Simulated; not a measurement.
# Squeezing and shearing P3_121 (COD entry) BeF2, displaced supercell (162 atoms): runs compared

Aim: relax P3_121 (COD entry) BeF2, displaced supercell (162 atoms), then change its volume and shape to read moduli from the stress.

Computed with an electronic-structure code: Kohn-Sham DFT, PBE, PAW (set soft_2), plane waves.

**1. The cell as built**

The cell holds 162 atoms: 54 Be and 108 F. Its edges and angles: a = 14.205 Å, b = 14.205 Å, c = 10.474 Å, α = 90.0°, β = 90.0°, γ = 120.0°. It derives from BeF2 (P3_121, COD entry), repeated 3×3×2. P3_121 (COD entry) BeF2 (cell 4.688, 4.688, 5.185, 90, 90, 120), 3 x 3 x 2 conventional cells, isotropic strain +1 %; every coordinate displaced by a Gaussian of 0.07 Å.

Limits known from the start: The Brillouin zone is sampled at Γ only.

**2. The reference run**

The reference is a single point at the end of the relaxation.

Every strained cell starts from the geometry of this run, and its atoms are relaxed with the cell held.

Its input, with most atom lines left out:

```yaml
crystal:
  lattice:
    - [14.51368, 0.00014, 9.0e-05]
    - [-7.25672, 12.5697, -0.00045]
    - [6.0e-05, -0.00035, 10.59073]
  atoms:
    - { symbol: Be, position: [0.15788, 0.99939, 0.16678] }
    - { symbol: Be, position: [0.99927, 0.15798, 0.33345] }
    - { symbol: Be, position: [0.17405, 0.17418, 0.50007] }
    - { symbol: F, position: [0.13842, 0.0853, 0.10295] }
    - { symbol: F, position: [0.24682, 0.05262, 0.26956] }
    - { symbol: F, position: [0.27939, 0.19359, 0.4363] }
    - { symbol: F, position: [0.0852, 0.13854, 0.39716] }
    [... atom lines 8 to 162 left out ...]
kpoints:
  mp_grid: { grid: [1, 1, 1] }
hamiltonian:
  xc: pbe
scf:
  occupations: { method: fixed }
output:
  forces: true
  stress: true
  populations: true
  dos:
    method: { smearing: { sigma: 0.15 } }
    de: 0.1
    projected: { site_lists: { Be: [Be], F: [F] } }
  eigenvalues: true
  write_density: true
  write_potential: true
  volumetric_format: npy
  elf: true
```

* free energy per atom: -571.2365 eV/atom
* r.m.s. force component: 0.00345 eV/Å
* pressure: 0.02514 GPa

Filled and empty levels are parted by 8.28 eV at Γ alone; the mesh holds the band edges only if they fold onto it, so the gap at this level can be narrower or closed, while semilocal functionals tend to narrow gaps against experiment.

**3. The runs**

Each row is one run, on 4 threads of Intel Xeon Platinum 8488C (Sapphire Rapids), shared host. The free energy is the program's total, comparable only between runs with the same functional, potentials and atoms.

```csv
run,atoms,outcome,"ionic steps, all passes",free energy (eV),time,host memory (GiB)
Single point at the start,162,converged,-,-92521.403,14 s,2.6
Cell and atoms relaxed,162,converged,8,-92540.311,1.8 min,2.8
Single point at the relaxed geometry,162,converged,-,-92540.311,28 s,3.1
Volume -3 %,162,converged,3,-92540.177,63 s,3.0
Volume +3 %,162,converged,3,-92540.265,67 s,3.1
Volume -6 %,162,converged,3,-92539.844,61 s,2.9
Volume +6 %,162,converged,3,-92540.017,68 s,3.2
Volume -10 %,162,converged,4,-92538.850,75 s,2.8
Stretched by 1 % along x,162,converged,3,-92540.288,67 s,3.1
Compressed by 1 % along x,162,converged,3,-92540.266,64 s,3.1
Sheared by 2 % in xy,162,converged,3,-92540.244,63 s,3.0
```

In some runs the program notes that the SCF threshold is loose for the stress.

**4. Pressure against volume**

Atoms are relaxed at each volume, in the scaled cell.

```csv
volume change (%),volume (Å³/atom),energy change (meV/atom),pressure (GPa),largest move on relaxing (Å),bonds,gap (eV)
-10,10.734,9.02,2.47,0.18,216,8.63
-6,11.211,2.88,1.33,0.12,216,8.48
-3,11.569,0.83,0.67,0.06,216,8.38
+0,11.927,0.00,0.03,-,216,8.28
+3,12.284,0.29,-0.57,0.07,216,8.19
+6,12.642,1.81,-1.36,0.15,216,8.10
```

**5. Uniaxial strain and shear**

Stress (GPa, compression positive) less that of the relaxed cell, atoms relaxed:

```csv
strain,xx,yy,zz,xy,energy change (meV/atom)
stretched by 1 % along x,-0.494,0.006,-0.022,0.001,0.14
compressed by 1 % along x,0.544,0.061,0.106,0.001,0.28
sheared by 2 % in xy,0.020,0.018,0.036,-0.489,0.42
```

**6. Findings**

The bulk modulus, from the slope of pressure against ln V over the three points nearest the relaxed volume, is 20.7 GPa; between neighbouring points the slope runs 26, 21, 21, 20 and 28 GPa from the smallest volume up, without a steady fall, so no pressure derivative is given. The curvature of the energy over the same three points gives 16.6 GPa instead, so stress and energy disagree and the modulus is uncertain by that much. The gap goes from 8.63 eV at the smallest volume to 8.10 eV at the largest, -3.2 eV per unit of ln V by a straight line, on the run's k-points. In the Cartesian axes of the cell, finite differences give C11 = 51.9, C12 = 2.75, C13 = 6.39 and C66 = 24.4 GPa (the shear of 2 % is the engineering strain, εxy = 0.01).

**Limits.** Strains are finite and relaxations stop at the force tolerance of the input, which can leave moduli too stiff; they are those of a static cell at zero temperature. Volumes are changed with the cell's shape held, so in an anisotropic solid the modulus lies over the one under free hydrostatic load. The program notes that the SCF threshold of the relaxations is loose for the stress. Forces of over 1 eV/Å at the start, largest on Be, show that the listed positions lie far from a minimum at this level.

The DFT runs together took 11 min of wall time.

[Logs are printed without paths, hosts, clocks, repeated set-up lines and the standing remarks that a program may print on its own settings, such as how far it seeks lower states.]

[Hosts, paths, dates, database ids (printed as entryN), source tags and the programs' standing remarks are cut or masked in the printed files.]
